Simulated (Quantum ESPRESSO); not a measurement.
## MnAs: parallel and opposed starts

Aim: find out which collinear order of MnAs costs least.

Calculated with Quantum ESPRESSO 7.5; LDA; plane waves with GBRV 1.5 LDA potentials, no spin-orbit coupling.

The database entry behind the starting cell differs from later determinations by our own check (0.1 to 0.3 % short, probably kX units), so it need not match the best structure at ambient conditions.

## (1) The structure

It takes space group P6_3/mmc (No. 194, hexagonal). The conventional cell has a = 3.710 Å, b = 3.710 Å, c = 5.691 Å, α = 90.00°, β = 90.00°, γ = 120.00°. Nearest to Mn lie 6 As at 2.57 Å and 2 Mn at 2.85 Å. Nearest to As lie 6 Mn at 2.57 Å. Farther neighbours are not listed.

The cell comes from the Crystallography Open Database.

## (2) Start 1: ferro ++

The signs are those of the starting moments on the seeded atoms, the atoms that are given a moment.

Input file pw.in:

```
&CONTROL
  calculation = 'scf'
  prefix = 'pwscf'
  outdir = './tmp'
  pseudo_dir = './pseudo'
  disk_io = 'nowf'
/
&SYSTEM
  ibrav = 0
  nat = 4
  ntyp = 2
  ecutwfc = 40
  ecutrho = 280
  nbnd = 32
  occupations = 'smearing'
  smearing = 'fd'
  degauss = 0.00734986
  nspin = 2
  starting_magnetization(1) = 0.2333
  starting_magnetization(2) = 0
/
&ELECTRONS
  conv_thr = 8d-09
  electron_maxstep = 150
  mixing_beta = 0.3
/
ATOMIC_SPECIES
Mn     54.9380 mn_lda_v1.5.uspp.F.UPF
As     74.9216 as_lda_v1.uspp.F.UPF
CELL_PARAMETERS angstrom
   3.7100000000    0.0000000000    0.0000000000
  -1.8550000000    3.2129542480    0.0000000000
   0.0000000000    0.0000000000    5.6910000000
ATOMIC_POSITIONS crystal
Mn      0.0000000000    0.0000000000    0.0000000000
Mn      0.0000000000    0.0000000000    0.5000000000
As      0.3333333333    0.6666666667    0.2500000000
As      0.6666666667    0.3333333333    0.7500000000
K_POINTS automatic
8 8 8 0 0 0
```

On the command line:

```
OMP_NUM_THREADS=1 mpirun -n 4 pw.x -nk 4 -in pw.in > pw.out
```

Log:

```text
Program PWSCF v.7.5 starts

     Message from routine setup:
     using ibrav=0 with symmetry is DISCOURAGED, use correct ibrav instead

     K-points division:     npool     =       4
     Subspace diagonalization in iterative solution of the eigenvalue problem:

     G-vector sticks info
     --------------------
     sticks:   dense  smooth     PW     G-vecs:    dense   smooth      PW
     Sum         955     547    163                36183    15685    2621

     Using Slab Decomposition

     bravais-lattice index     =            0
     lattice parameter (alat)  =       7.0109  a.u.
     unit-cell volume          =     457.7872 (a.u.)^3
     number of atoms/cell      =            4
     number of atomic types    =            2
     number of electrons       =        40.00
     number of Kohn-Sham states=           32
     kinetic-energy cutoff     =      40.0000  Ry
     charge density cutoff     =     280.0000  Ry
     scf convergence threshold =      8.0E-09
     mixing beta               =       0.3000
     number of iterations used =            8  plain     mixing
     Exchange-correlation= SLA  PZ   NOGX NOGC
                           (   1   1   0   0   0   0   0)

     celldm(1)=   7.010884  celldm(2)=   0.000000  celldm(3)=   0.000000
     celldm(4)=   0.000000  celldm(5)=   0.000000  celldm(6)=   0.000000

     crystal axes: (cart. coord. in units of alat)
               a(1) = (   1.000000   0.000000   0.000000 )
               a(2) = (  -0.500000   0.866025   0.000000 )
               a(3) = (   0.000000   0.000000   1.533962 )

     reciprocal axes: (cart. coord. in units 2 pi/alat)
               b(1) = (  1.000000  0.577350 -0.000000 )
               b(2) = (  0.000000  1.154701  0.000000 )
               b(3) = (  0.000000 -0.000000  0.651907 )

     PseudoPot. # 1 for Mn read from file:
     mn_lda_v1.5.uspp.F.UPF
     Pseudo is Ultrasoft + core correction, Zval = 15.0
     Generated by new atomic code, or converted to UPF format
     Using radial grid of  859 points,  6 beta functions with:
                l(1) =   0
                l(2) =   0
                l(3) =   1
                l(4) =   1
                l(5) =   2
                l(6) =   2
     Q(r) pseudized with  8 coefficients,  rinner =    0.950   0.950   0.950
                                                       0.950   0.950

     PseudoPot. # 2 for As read from file:
     as_lda_v1.uspp.F.UPF
     Pseudo is Ultrasoft + core correction, Zval =  5.0
     Generated by new atomic code, or converted to UPF format
     Using radial grid of  875 points,  6 beta functions with:
                l(1) =   0
                l(2) =   0
                l(3) =   1
                l(4) =   1
                l(5) =   2
                l(6) =   2
     Q(r) pseudized with  8 coefficients,  rinner =    1.300   1.300   1.300
                                                       1.300   1.300

     atomic species   valence    mass     pseudopotential
     Mn               15.00    54.93800     Mn( 1.00)
     As                5.00    74.92160     As( 1.00)

     Starting magnetic structure
     atomic species   magnetization
     Mn              0.233
     As              0.000

     24 Sym. Ops., with inversion, found (12 have fractional translation)

   Cartesian axes

     site n.     atom                  positions (alat units)
         1        Mn     tau(   1) = (   0.0000000   0.0000000   0.0000000  )
         2        Mn     tau(   2) = (   0.0000000   0.0000000   0.7669811  )
         3        As     tau(   3) = (  -0.0000000   0.5773503   0.3834906  )
         4        As     tau(   4) = (   0.5000000   0.2886751   1.1504717  )

     number of k points=    50  Fermi-Dirac smearing, width (Ry)=  0.0073
                       cart. coord. in units 2pi/alat
        k(    1) = (   0.0000000   0.0000000   0.0000000), wk =   0.0019531
        k(    2) = (   0.0000000   0.0000000   0.0814883), wk =   0.0039062
        k(    3) = (   0.0000000   0.0000000   0.1629766), wk =   0.0039062
        k(    4) = (   0.0000000   0.0000000   0.2444649), wk =   0.0039062
        k(    5) = (   0.0000000   0.0000000  -0.3259533), wk =   0.0019531
        [... 45 further k-points ...]

     Dense  grid:    36183 G-vectors     FFT dimensions: (  40,  40,  60)

     Smooth grid:    15685 G-vectors     FFT dimensions: (  30,  30,  48)

     Check: negative core charge=   -0.000025
     Generating pointlists ...
     new r_m :   0.2859 (alat units)  2.0045 (a.u.) for type    1
     new r_m :   0.2859 (alat units)  2.0045 (a.u.) for type    2

     Initial potential from superposition of free atoms

     starting charge      38.9995, renormalised to      40.0000
     Starting wfcs are   34 randomized atomic wfcs

     Self-consistent Calculation

     iteration #  1     ecut=    40.00 Ry     beta= 0.30
     Davidson diagonalization with overlap
     ethr =  1.00E-02,  avg # of iterations =  4.1

     total energy              =    -501.18806670 Ry
     estimated scf accuracy    <       2.75347966 Ry

     total magnetization       =     5.76 Bohr mag/cell
     absolute magnetization    =     5.96 Bohr mag/cell

     iteration #  2     ecut=    40.00 Ry     beta= 0.30
     Davidson diagonalization with overlap
     ethr =  6.88E-03,  avg # of iterations =  2.2

     total energy              =    -501.66518629 Ry
     estimated scf accuracy    <       2.54029771 Ry

     total magnetization       =     4.72 Bohr mag/cell
     absolute magnetization    =     5.36 Bohr mag/cell

     iteration #  3     ecut=    40.00 Ry     beta= 0.30
     Davidson diagonalization with overlap
     ethr =  6.35E-03,  avg # of iterations =  1.2

     total energy              =    -501.99956773 Ry
     estimated scf accuracy    <       0.04793906 Ry

     total magnetization       =     5.94 Bohr mag/cell
     absolute magnetization    =     6.43 Bohr mag/cell

     [... further iterations left out ...]

     iteration #  9     ecut=    40.00 Ry     beta= 0.30
     Davidson diagonalization with overlap
     ethr =  5.12E-09,  avg # of iterations =  1.0

     total energy              =    -502.01068966 Ry
     estimated scf accuracy    <       0.00000020 Ry

     total magnetization       =     5.90 Bohr mag/cell
     absolute magnetization    =     6.51 Bohr mag/cell

     iteration # 10     ecut=    40.00 Ry     beta= 0.30
     Davidson diagonalization with overlap
     ethr =  5.01E-10,  avg # of iterations =  2.4

     total energy              =    -502.01068973 Ry
     estimated scf accuracy    <       0.00000010 Ry

     total magnetization       =     5.90 Bohr mag/cell
     absolute magnetization    =     6.52 Bohr mag/cell

     iteration # 11     ecut=    40.00 Ry     beta= 0.30
     Davidson diagonalization with overlap
     ethr =  2.40E-10,  avg # of iterations =  2.1

     total energy              =    -502.01068976 Ry
     estimated scf accuracy    <       0.00000002 Ry

     total magnetization       =     5.90 Bohr mag/cell
     absolute magnetization    =     6.52 Bohr mag/cell

     iteration # 12     ecut=    40.00 Ry     beta= 0.30
     Davidson diagonalization with overlap
     ethr =  4.32E-11,  avg # of iterations =  3.8

     Magnetic moment per site  (integrated on atomic sphere of radius R)
     atom   1 (R=0.286)  charge= 13.3809  magn=  2.9462
     atom   2 (R=0.286)  charge= 13.3809  magn=  2.9462
     atom   3 (R=0.286)  charge=  2.9965  magn= -0.1052
     atom   4 (R=0.286)  charge=  2.9965  magn= -0.1052

     End of self-consistent calculation

     Number of k-points >= 100: set verbosity='high' to print the bands.

     the Fermi energy is    10.8012 ev

!    total energy              =    -502.01068978 Ry
     estimated scf accuracy    <          7.8E-10 Ry
     smearing contrib. (-TS)   =      -0.00704666 Ry
     internal energy E=F+TS    =    -502.00364312 Ry

     The total energy is F=E-TS. E is the sum of the following terms:
     one-electron contribution =    -274.36760802 Ry
     hartree contribution      =     152.63243056 Ry
     xc contribution           =    -114.78310365 Ry
     ewald contribution        =    -265.48536201 Ry

     total magnetization       =     5.90 Bohr mag/cell
     absolute magnetization    =     6.52 Bohr mag/cell

     convergence has been achieved in  12 iterations

=------------------------------------------------------------------------------=
   JOB DONE.
=------------------------------------------------------------------------------=
```

Wall time 19 s (4 MPI ranks of AMD EPYC 9R14 (Zen 4), shared host); peak memory 0.51 GiB; 76 s of CPU time.

Spin moment in the atom's sphere by atom:

| atom | spin moment in the atom's sphere (μB) |
| --- | --- |
| Mn1 | 2.95 |
| Mn2 | 2.95 |
| As3 | -0.11 |
| As4 | -0.11 |

This step gave:

```
smearing term TS       : 0.09587 eV
magnetization          : 5.901 μB
absolute magnetization : 6.518 μB
final state            : ferromagnetic
```

## (3) Run 2 (antiferro +−)

pw.in: that of step 2 with these lines changed.

```diff
@@ -10,6 +10,6 @@
   nat = 4
-  ntyp = 2
+  ntyp = 3
   ecutwfc = 40
   ecutrho = 280
-  nbnd = 32
+  nbnd = 28
   occupations = 'smearing'
@@ -19,3 +19,4 @@
   starting_magnetization(1) = 0.2333
-  starting_magnetization(2) = 0
+  starting_magnetization(2) = -0.2333
+  starting_magnetization(3) = 0
 /
@@ -27,3 +28,4 @@
 ATOMIC_SPECIES
-Mn     54.9380 mn_lda_v1.5.uspp.F.UPF
+Mn1    54.9380 mn_lda_v1.5.uspp.F.UPF
+Mn2    54.9380 mn_lda_v1.5.uspp.F.UPF
 As     74.9216 as_lda_v1.uspp.F.UPF
@@ -34,4 +36,4 @@
 ATOMIC_POSITIONS crystal
-Mn      0.0000000000    0.0000000000    0.0000000000
-Mn      0.0000000000    0.0000000000    0.5000000000
+Mn1     0.0000000000    0.0000000000    0.0000000000
+Mn2     0.0000000000    0.0000000000    0.5000000000
 As      0.3333333333    0.6666666667    0.2500000000
```

Log:

```text
[banner, memory and clock lines left out]
Program PWSCF v.7.5 starts

     Message from routine setup:
     using ibrav=0 with symmetry is DISCOURAGED, use correct ibrav instead

     bravais-lattice index     =            0
     lattice parameter (alat)  =       7.0109  a.u.
     unit-cell volume          =     457.7872 (a.u.)^3
     number of atoms/cell      =            4
     number of atomic types    =            3
     number of electrons       =        40.00
     number of Kohn-Sham states=           28
     kinetic-energy cutoff     =      40.0000  Ry
     charge density cutoff     =     280.0000  Ry
     scf convergence threshold =      8.0E-09
     mixing beta               =       0.3000
     number of iterations used =            8  plain     mixing
     Exchange-correlation= SLA  PZ   NOGX NOGC
                           (   1   1   0   0   0   0   0)

     celldm(1)=   7.010884  celldm(2)=   0.000000  celldm(3)=   0.000000
     celldm(4)=   0.000000  celldm(5)=   0.000000  celldm(6)=   0.000000

     crystal axes: (cart. coord. in units of alat)
               a(1) = (   1.000000   0.000000   0.000000 )
               a(2) = (  -0.500000   0.866025   0.000000 )
               a(3) = (   0.000000   0.000000   1.533962 )

     reciprocal axes: (cart. coord. in units 2 pi/alat)
               b(1) = (  1.000000  0.577350 -0.000000 )
               b(2) = (  0.000000  1.154701  0.000000 )
               b(3) = (  0.000000 -0.000000  0.651907 )

     PseudoPot. # 1 for Mn read from file:
     mn_lda_v1.5.uspp.F.UPF
     Pseudo is Ultrasoft + core correction, Zval = 15.0

     PseudoPot. # 2 for Mn read from file:
     mn_lda_v1.5.uspp.F.UPF
     Pseudo is Ultrasoft + core correction, Zval = 15.0

     PseudoPot. # 3 for As read from file:
     as_lda_v1.uspp.F.UPF
     Pseudo is Ultrasoft + core correction, Zval =  5.0

     atomic species   valence    mass     pseudopotential
     Mn1              15.00    54.93800     Mn( 1.00)
     Mn2              15.00    54.93800     Mn( 1.00)
     As                5.00    74.92160     As( 1.00)

     Starting magnetic structure
     atomic species   magnetization
     Mn1             0.233
     Mn2            -0.233
     As              0.000

     12 Sym. Ops., with inversion, found

   Cartesian axes

     site n.     atom                  positions (alat units)
         1        Mn1    tau(   1) = (   0.0000000   0.0000000   0.0000000  )
         2        Mn2    tau(   2) = (   0.0000000   0.0000000   0.7669811  )
         3        As     tau(   3) = (  -0.0000000   0.5773503   0.3834906  )
         4        As     tau(   4) = (   0.5000000   0.2886751   1.1504717  )

     number of k points=    65  Fermi-Dirac smearing, width (Ry)=  0.0073
                       cart. coord. in units 2pi/alat
        k(    1) = (   0.0000000   0.0000000   0.0000000), wk =   0.0019531
        k(    2) = (   0.0000000   0.0000000   0.0814883), wk =   0.0039062
        k(    3) = (   0.0000000   0.0000000   0.1629766), wk =   0.0039062
        k(    4) = (   0.0000000   0.0000000   0.2444649), wk =   0.0039062
        k(    5) = (   0.0000000   0.0000000  -0.3259533), wk =   0.0019531
        [... 60 further k-points ...]

     Dense  grid:    36183 G-vectors     FFT dimensions: (  40,  40,  60)

     Smooth grid:    15685 G-vectors     FFT dimensions: (  30,  30,  45)

     Check: negative core charge=   -0.000025
     Generating pointlists ...
     new r_m :   0.2859 (alat units)  2.0045 (a.u.) for type    1
     new r_m :   0.2859 (alat units)  2.0045 (a.u.) for type    2
     new r_m :   0.2859 (alat units)  2.0045 (a.u.) for type    3

     Initial potential from superposition of free atoms

     starting charge      38.9995, renormalised to      40.0000
     Starting wfcs are   34 randomized atomic wfcs

     Self-consistent Calculation

     iteration #  1     ecut=    40.00 Ry     beta= 0.30
     Davidson diagonalization with overlap
     ethr =  1.00E-02,  avg # of iterations =  2.7

     total energy              =    -501.29272524 Ry
     estimated scf accuracy    <       2.49794168 Ry

     total magnetization       =    -0.00 Bohr mag/cell
     absolute magnetization    =     5.95 Bohr mag/cell

     iteration #  2     ecut=    40.00 Ry     beta= 0.30
     Davidson diagonalization with overlap
     ethr =  6.24E-03,  avg # of iterations =  2.4

     total energy              =    -501.73244437 Ry
     estimated scf accuracy    <       1.93840451 Ry

     total magnetization       =     0.00 Bohr mag/cell
     absolute magnetization    =     5.26 Bohr mag/cell

     [... further iterations left out ...]

     iteration # 13     ecut=    40.00 Ry     beta= 0.30
     Davidson diagonalization with overlap
     ethr =  1.02E-09,  avg # of iterations =  2.2

     total energy              =    -502.00226797 Ry
     estimated scf accuracy    <       0.00000003 Ry

     total magnetization       =     0.00 Bohr mag/cell
     absolute magnetization    =     6.08 Bohr mag/cell

     iteration # 14     ecut=    40.00 Ry     beta= 0.30
     Davidson diagonalization with overlap
     ethr =  6.28E-11,  avg # of iterations =  4.7

     Magnetic moment per site  (integrated on atomic sphere of radius R)
     atom   1 (R=0.286)  charge= 13.3839  magn=  2.7956
     atom   2 (R=0.286)  charge= 13.3839  magn= -2.7956
     atom   3 (R=0.286)  charge=  2.9902  magn=  0.0000
     atom   4 (R=0.286)  charge=  2.9902  magn=  0.0000

     End of self-consistent calculation

     Number of k-points >= 100: set verbosity='high' to print the bands.

     the Fermi energy is    10.6718 ev

!    total energy              =    -502.00226799 Ry
     estimated scf accuracy    <          6.0E-09 Ry
     smearing contrib. (-TS)   =      -0.00960090 Ry
     internal energy E=F+TS    =    -501.99266709 Ry

     The total energy is F=E-TS. E is the sum of the following terms:
     one-electron contribution =    -274.34700299 Ry
     hartree contribution      =     152.57753997 Ry
     xc contribution           =    -114.73784205 Ry
     ewald contribution        =    -265.48536201 Ry

     total magnetization       =     0.00 Bohr mag/cell
     absolute magnetization    =     6.08 Bohr mag/cell

     convergence has been achieved in  14 iterations
```

The job ended after 23 s (4 MPI ranks; peak memory 0.54 GiB).

Spin moment in the atom's sphere by atom:

| atom | spin moment in the atom's sphere (μB) |
| --- | --- |
| Mn1 | 2.80 |
| Mn2 | -2.80 |
| As3 | 0.00 |
| As4 | 0.00 |

This step gave:

* smearing term TS: 0.1306 eV
* magnetization: 0 μB
* absolute magnetization: 6.084 μB
* final state: antiferromagnetic

(Part 1 of 2 ends here.)

[Logs and program files are shortened in this print: banners, set-up blocks, solver, clock and traceback lines can be left out without a mark of their own.]

[Logs are printed without paths, hosts, clocks, repeated set-up lines and the standing remarks that a program may print on its own settings, such as how far it seeks lower states.]

[Hosts, paths, dates, database ids (printed as entryN), source tags and the programs' standing remarks are cut or masked in the printed files.]

[Where a cell is said to come from a database of computed structures, the database is the Materials Project.]
